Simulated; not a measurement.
# Quasiparticle gap of NaTaO3 (Pnma)

Wanted: the gap of NaTaO3 (Pnma) with a many-body correction, and the time that it takes.

Program: an electronic-structure code. Level of theory: LDA, then G0W0 on it, plane waves, PAW. Results are calculated unless marked as measured.

Most raw output is cut from this account.

In doubt: masses and optical values from hybrid runs of this build are listed as unsure (in some of the runs), which bears on the screening that GW takes from such a start.

### Step 1. The starting structure

The structure is orthorhombic, space group Pnma (No. 62). Conventional cell: a = 5.521 Å, b = 7.789 Å, c = 5.477 Å, α = 90.00°, β = 90.00°, γ = 90.00°. Nearest to Na lie 9 O at 2.42 to 2.94 Å. Nearest to Ta lie 6 O at 1.98 Å. Nearest to O lie 2 Ta at 1.98 Å and 3 Na at 2.42 to 2.94 Å. Nearest to O lie 2 Ta at 1.98 Å and 3 Na at 2.43 to 2.74 Å. Farther neighbours and most contacts between anions are not listed.

The cell and positions come from the Crystallography Open Database and are kept as given unless a step says otherwise. Spin-orbit coupling is left out unless a step names it. The default PAW set here is soft_2. Its files were made with PBE.

### Step 2. Bands along the symmetry lines

Levels along a band path and on the mesh show where this functional puts the band edges.

This step: DFT, LDA, plane waves, PAW.

File input.yaml:

```yaml
crystal:
  lattice:
    - [5.5212, 0.0, 0.0]
    - [0.0, 7.789, 0.0]
    - [0.0, 0.0, 5.4768]
  atoms:
    - { symbol: Na, position: [0.518, 0.25, 0.0023] }
    - { symbol: Na, position: [0.482, 0.75, 0.9977] }
    - { symbol: Na, position: [0.982, 0.75, 0.5023] }
    - { symbol: Na, position: [0.018, 0.25, 0.4977] }
    - { symbol: Ta, position: [0.0, 0.0, 0.0] }
    - { symbol: Ta, position: [0.0, 0.5, 0.0] }
    - { symbol: Ta, position: [0.5, 0.0, 0.5] }
    - { symbol: Ta, position: [0.5, 0.5, 0.5] }
    - { symbol: O, position: [0.9899, 0.25, 0.9384] }
    - { symbol: O, position: [0.0101, 0.75, 0.0616] }
    - { symbol: O, position: [0.5101, 0.75, 0.4384] }
    - { symbol: O, position: [0.4899, 0.25, 0.5616] }
    - { symbol: O, position: [0.2845, 0.031, 0.2143] }
    - { symbol: O, position: [0.7155, 0.531, 0.7857] }
    - { symbol: O, position: [0.2155, 0.969, 0.7143] }
    - { symbol: O, position: [0.7845, 0.469, 0.2857] }
    - { symbol: O, position: [0.7155, 0.969, 0.7857] }
    - { symbol: O, position: [0.2845, 0.469, 0.2143] }
    - { symbol: O, position: [0.7845, 0.031, 0.2857] }
    - { symbol: O, position: [0.2155, 0.531, 0.7143] }
kpoints:
  mp_grid: { grid: [4, 4, 4] }
  band_path:
    path:
      - [[0.0, 0.0, 0.0], [0.5, 0.0, 0.0], [0.5, 0.5, 0.0], [0.0, 0.5, 0.0], [0.0, 0.0, 0.0], [0.0, 0.0, 0.5], [0.5, 0.0, 0.5], [0.5, 0.5, 0.5], [0.0, 0.5, 0.5], [0.0, 0.0, 0.5]]
      - [[0.5, 0.0, 0.0], [0.5, 0.0, 0.5]]
      - [[0.0, 0.5, 0.0], [0.0, 0.5, 0.5]]
      - [[0.5, 0.5, 0.0], [0.5, 0.5, 0.5]]
    npoints: 10
hamiltonian:
  xc: lda
scf:
  occupations: { method: fermi_dirac, width: 0.02 }
  n_extra_bands: 10
output:
  eigenvalues: true
```

Launch:

```console
> dft run input.yaml --threads 24 --pin off --max-ram 82944MiB --backend cuda --events-out ev --progress --plain --runs-dir out --devices 1 --max-vram 78GiB
```

Run time: 2.3 s. Hardware: 1 × NVIDIA GB200 (shared by 2 runs) with 24 threads of Arm Neoverse V2, shared host; peak memory 1.1 GiB.

Numbers from this step:

```
filled bands         : 80
gap                  : 2.591 eV
valence top at       : Γ
conduction bottom at : Γ
least direct gap     : 2.591 eV
```

Over mesh and path the gap is 2.591 eV, direct, at k = Γ.

Electronic bands along the path, in eV, zero at the top of the highest nominally filled band:

| point | band 77 | band 78 | band 79 | band 80 | band 81 | band 82 | band 83 | band 84 |
| --- | --- | --- | --- | --- | --- | --- | --- | --- |
| Γ | -0.20 | -0.14 | -0.07 | 0.00 | 2.59 | 2.59 | 2.68 | 2.75 |
| halfway | -0.22 | -0.19 | -0.15 | -0.09 | 3.04 | 3.11 | 3.47 | 3.52 |
| X | -0.45 | -0.45 | -0.42 | -0.42 | 3.98 | 3.98 | 4.13 | 4.13 |
| halfway | -0.44 | -0.44 | -0.40 | -0.40 | 4.14 | 4.14 | 4.34 | 4.34 |
| S | -0.44 | -0.44 | -0.44 | -0.44 | 4.63 | 4.63 | 4.63 | 4.63 |
| halfway | -0.42 | -0.42 | -0.18 | -0.18 | 3.49 | 3.49 | 4.22 | 4.22 |
| Y | -0.42 | -0.42 | -0.08 | -0.08 | 2.70 | 2.70 | 3.96 | 3.96 |
| halfway | -0.22 | -0.10 | -0.08 | -0.07 | 2.69 | 2.70 | 3.04 | 3.10 |
| Γ | -0.20 | -0.14 | -0.07 | 0.00 | 2.59 | 2.59 | 2.68 | 2.75 |
| halfway | -0.23 | -0.18 | -0.15 | -0.04 | 3.06 | 3.10 | 3.41 | 3.48 |
| Z | -0.47 | -0.47 | -0.32 | -0.32 | 4.04 | 4.04 | 4.07 | 4.07 |
| halfway | -0.81 | -0.81 | -0.11 | -0.11 | 3.13 | 3.13 | 4.73 | 4.73 |
| U | -0.56 | -0.56 | -0.04 | -0.04 | 2.67 | 2.67 | 4.86 | 4.86 |
| halfway | -0.80 | -0.80 | -0.11 | -0.11 | 3.13 | 3.13 | 4.73 | 4.73 |
| R | -0.42 | -0.42 | -0.42 | -0.42 | 4.04 | 4.04 | 4.04 | 4.04 |
| halfway | -0.42 | -0.42 | -0.36 | -0.36 | 4.24 | 4.24 | 4.24 | 4.24 |
| T | -0.39 | -0.39 | -0.35 | -0.35 | 4.66 | 4.66 | 4.66 | 4.66 |
| halfway | -0.44 | -0.44 | -0.32 | -0.32 | 4.20 | 4.20 | 4.28 | 4.28 |
| Z | -0.47 | -0.47 | -0.32 | -0.32 | 4.04 | 4.04 | 4.07 | 4.07 |
| jump to X | -0.45 | -0.45 | -0.42 | -0.42 | 3.98 | 3.98 | 4.13 | 4.13 |
| halfway | -0.78 | -0.78 | -0.13 | -0.13 | 3.13 | 3.13 | 4.72 | 4.72 |
| U | -0.56 | -0.56 | -0.04 | -0.04 | 2.67 | 2.67 | 4.86 | 4.86 |
| jump to Y | -0.42 | -0.42 | -0.08 | -0.08 | 2.70 | 2.70 | 3.96 | 3.96 |
| halfway | -0.40 | -0.40 | -0.16 | -0.16 | 3.45 | 3.45 | 4.13 | 4.13 |
| T | -0.39 | -0.39 | -0.35 | -0.35 | 4.66 | 4.66 | 4.66 | 4.66 |
| jump to S | -0.44 | -0.44 | -0.44 | -0.44 | 4.63 | 4.63 | 4.63 | 4.63 |

### Step 3. One-shot GW

G0W0 replaces the xc potential by a self-energy built once from the orbitals of the start. Levels are corrected in the window of bands that the input names, at points of the mesh.

This step: G0W0 on LDA, plane waves, PAW.

input.yaml, the sections that differ from step 2:

```yaml
kpoints:
  mp_grid: { grid: [2, 2, 2] }
scf:
  occupations: { method: fixed }
gw:
  n_empty_bands: 982
  ecut_chi: 150.0
  qp_bands: [v4, c4]
  qp_kpoints: band_edges
  screening: { model: contour_deformation }
# crystal, hamiltonian: as in step 2
# output: removed
```

Wall time 14 s (1 × NVIDIA GB200 (shared by 2 runs) with 24 threads); peak memory 3 GiB.

This step gave:

| Quantity | Value |
| --- | --- |
| bands summed | 1062 |
| RPA ε∞ on this mesh (eigenvalues) | 5.620, 6.143, 6.425 |
| plane waves in the screening matrix | 999 |
| q-points in the mesh | 8 |
| G0W0 gap over the corrected points | 3.987 eV |
| k of the valence top | 0, 0, 0 |
| k of the conduction bottom | 0, 0, 0 |
| starting gap on the mesh | 2.554 eV |
| Z at the valence top | 0.7251 |
| Z at the conduction bottom | 0.7880 |
| least direct G0W0 gap over the corrected points | 3.987 eV |

Over all 8 irreducible mesh points the G0W0 gap is 3.987 eV, direct, at k = Γ. The LDA gap of this run on the mesh is 2.554 eV. The two states that bound the G0W0 gap lie that far apart at the start, so the correction of the gap is 3.987 − 2.554 = +1.433 eV. The start of this run differs from the step before in mesh (4×4×4 and 2×2×2).

Labels follow the order of the start: v1 is the top filled band, c1 the lowest empty one; levels that stay degenerate share a row, the window can cut a multiplet, doubted levels are not marked in this list, bands outside the window were not corrected, and the list may be a part of the corrected levels. The levels before and after the correction (eV, zero at the valence-band top of each column):

|  | conduction bottom | valence top |
| --- | --- | --- |
| Kohn-Sham | 2.55 | 0.00 |
| G0W0 | 3.99 | 0.00 |

|  | level | occupation | energy (eV) |
| --- | --- | --- | --- |
| Kohn-Sham | Γ v4 | 2 | -0.192 |
| Kohn-Sham | Γ v3 | 2 | -0.120 |
| Kohn-Sham | Γ v2 | 2 | -0.056 |
| Kohn-Sham | Γ v1 | 2 | 0.000 |
| Kohn-Sham | Γ c1 | 0 | 2.554 |
| Kohn-Sham | Γ c2 | 0 | 2.555 |
| Kohn-Sham | Γ c3 | 0 | 2.640 |
| Kohn-Sham | Γ c4 | 0 | 2.714 |
| G0W0 | Γ v4 | 2 | -0.205 |
| G0W0 | Γ v3 | 2 | -0.148 |
| G0W0 | Γ v2 | 2 | -0.080 |
| G0W0 | Γ v1 | 2 | 0.000 |
| G0W0 | Γ c1 | 0 | 3.993 |
| G0W0 | Γ c2 | 0 | 3.987 |
| G0W0 | Γ c3 | 0 | 4.105 |
| G0W0 | Γ c4 | 0 | 4.189 |

The parts of the quasiparticle energy for the two states that bound the G0W0 gap, in eV on the run's own scale (QP = start + Σx + Σc − Vxc, with Σc at the quasiparticle energy):

| edge | k | band | start | Σx | Σc | Vxc | Z | QP |
| --- | --- | --- | --- | --- | --- | --- | --- | --- |
| valence top | Γ | 80 | 7.527 | −25.841 | 4.541 | −20.877 | 0.725 | 7.103 |
| conduction bottom | Γ | 82 | 10.081 | −13.020 | −4.772 | −18.801 | 0.788 | 11.090 |

### Step 4. Spin-orbit coupling

This run has two-component orbitals with spin-orbit coupling.

This step: DFT, LDA with spin-orbit coupling, plane waves, PAW.

input.yaml: that of step 3 with these lines changed.

```diff
@@ -27,3 +27,14 @@
 kpoints:
-  mp_grid: { grid: [2, 2, 2] }
+  mp_grid: { grid: [4, 4, 4] }
+  band_path:
+    path:
+      - [0.0, 0.0, 0.0]
+      - [0.5, 0.0, 0.0]
+      - [0.5, 0.5, 0.0]
+      - [0.0, 0.5, 0.0]
+      - [0.0, 0.0, 0.5]
+      - [0.5, 0.0, 0.5]
+      - [0.5, 0.5, 0.5]
+      - [0.0, 0.5, 0.5]
+    npoints: 1
 hamiltonian:
@@ -32,7 +43,7 @@
   occupations: { method: fixed }
-gw:
-  n_empty_bands: 982
-  ecut_chi: 150.0
-  qp_bands: [v4, c4]
-  qp_kpoints: band_edges
-  screening: { model: contour_deformation }
+  n_extra_bands: 20
+magnetization:
+  noncollinear: true
+  spin_orbit: true
+output:
+  eigenvalues: true
```

Elapsed: 3.1 s, on 1 × NVIDIA GB200 (shared by 2 runs) with 24 threads; peak memory 1.6 GiB.

This step gave:

```
gap                  : 2.473 eV
valence top at       : Γ
conduction bottom at : Γ
least direct gap     : 2.473 eV
```

Over mesh and listed points the gap is 2.473 eV, direct, at k = Γ. LDA+SOC against LDA: 2.473 − 2.591 = −0.118 eV, with the same mesh, set of files (read in its fully relativistic form for the spin-orbit run) and cutoff, and both edges at the same k points. The spin-orbit run sees mesh and listed points alone, so its gap is an upper bound: the coupling can move an edge off these points, and the change over the zone, its sign included where it is small, is not known.

### Step 5. Side by side

Each gap is the least one over the points named; times are wall times on shared hosts, not benchmarks. A G0W0 time includes the run's own self-consistent start. Runs with listed points see these and the mesh alone, so an edge that moves elsewhere is missed. Rows marked * are further runs, not shown as steps, whose inputs differ from the G0W0 step on the same start in the columns given; solver thresholds can differ too.

| level | mesh | files, cutoff | bands summed, screening | points | gap (eV) | valence top | conduction bottom | least direct gap (eV) | time |
| --- | --- | --- | --- | --- | --- | --- | --- | --- | --- |
| LDA | 4×4×4 | soft_2 PAW, 420 eV | - | mesh and path | 2.591 | Γ | Γ | 2.591 | 2.3 s |
| LDA+SOC | 4×4×4 | soft_2 PAW, 420 eV | - | mesh and listed points | 2.473 | Γ | Γ | 2.473 | 3.1 s |
| G0W0@LDA* | 2×2×2 | soft_2 PAW, 420 eV | 241, 45 eV | all 8 irreducible mesh points | 4.147 | Γ | Γ | 4.147 | 3 s |
| G0W0@LDA* | 2×2×2 | soft_2 PAW, 420 eV | 536, 90 eV | all 8 irreducible mesh points | 3.935 | Γ | Γ | 3.935 | 5 s |
| G0W0@LDA | 2×2×2 | soft_2 PAW, 420 eV | 1062, 150 eV | all 8 irreducible mesh points | 3.987 | Γ | Γ | 3.987 | 14 s |
| G0W0@LDA* | 2×2×2 | soft_2 PAW, 420 eV | 536, 90 eV, plasmon pole | all 8 irreducible mesh points | 3.965 | Γ | Γ | 3.965 | 5.3 s |

### Step 6. Outcome

```yaml
lda_gap_over_mesh_and_path: 2.591 eV, direct, at k = Γ
g0w0_lda_gap_over_all_8_irreducible_mesh_points: 3.987 eV, direct, at k = Γ
lda_soc_gap_over_mesh_and_listed_points: 2.473 eV
gw_settings: 2×2×2 mesh, 982 empty bands, screening to 150 eV
known_limits: finite bands, screening cutoff and k mesh; no spin-orbit coupling in G0W0
```

**Reading.** Over all 8 irreducible mesh points the G0W0 gap is 3.987 eV, direct, at k = Γ. The LDA gap of this run on the mesh is 2.554 eV. The two states that bound the G0W0 gap lie that far apart at the start, so the correction of the gap is 3.987 − 2.554 = +1.433 eV. The valence state moves by 7.103 − 7.527 = −0.424 eV and the conduction state by 11.090 − 10.081 = +1.009 eV, on the run's own scale; with 241 bands the edge states move by −0.008 and +1.585 eV, so the split between the edges depends on the bands and cutoff. Both edges that LDA shows over mesh and path lie at k points where levels were corrected. Levels at other points were not corrected, so a lower G0W0 gap elsewhere in the zone is not ruled out. From 241 bands and 45 eV to 1062 bands and 150 eV the gap moves by 3.987 − 4.147 = −0.160 eV (rung by rung 4.147, 3.935, 3.987 eV); bands and screening cutoff rise together, so their parts are not told apart. The gap turns back along the series (4.147, 3.935, 3.987 eV), so no line is drawn and the limit is not known. With the plasmon pole model in place of the contour deformation model and all else as in the G0W0@LDA row with 536 bands, the gap differs by 3.965 − 3.935 = +0.030 eV. G0W0 on other starts in this series, not shown as steps and not all at these settings: 4.442 eV on HSE06 (2×2×2, soft_2 PAW, 536 bands, 90 eV) and 4.677 eV on PBE0 (2×2×2, soft_2 PAW, 536 bands, 90 eV). LDA+SOC against LDA: 2.473 − 2.591 = −0.118 eV, with the same mesh, set of files (read in its fully relativistic form for the spin-orbit run) and cutoff, and both edges at the same k points. The spin-orbit run sees mesh and listed points alone, so its gap is an upper bound: the coupling can move an edge off these points, and the change over the zone, its sign included where it is small, is not known. What spin-orbit coupling does to the G0W0 levels was not computed, so no sum with the G0W0 gap is formed. The G0W0 runs are scalar-relativistic. No pair of G0W0 runs that differ in the mesh alone is shown (2×2×2 is a supercell whose nearest images lie 11 Å apart), so the error from the mesh is not known here. G0W0@LDA runs of this series with other atomic data on the same mesh, not shown as steps, give 3.954 eV (hard PAW, 930 eV, 564 bands, screening to 90 eV; the table's row with the same empty bands and screening cutoff has 3.935 eV); where bands and cutoffs differ too, the part of the files is not isolated.

[Paths, hosts, dates, memory and timing lines, banners, echoed tables and standing remarks are left out of the program output.]

[Logs are printed without paths, hosts, clocks, repeated set-up lines and the standing remarks that a program may print on its own settings, such as how far it seeks lower states.]

[Runs of the session that timed out or met a known fault of the program may be left out.]

[Cells called generated may have been cut or substituted from an entry of the Crystallography Open Database or the Materials Project.]

[Hosts, paths, dates, database ids (printed as entryN), source tags and the programs' standing remarks are cut or masked in the printed files.]

[Where an RPA ε∞ is given, it is that of the G0W0 mesh and is not shown converged in it. Names of k-points follow the symmetry that the program found, which can be lower than the space group named. Band edges on a path are those of the sampled points; other points can move an edge, and change direct to indirect where valleys lie close.]

[Hybrid gaps are those of their k-mesh and are not shown converged in it.]
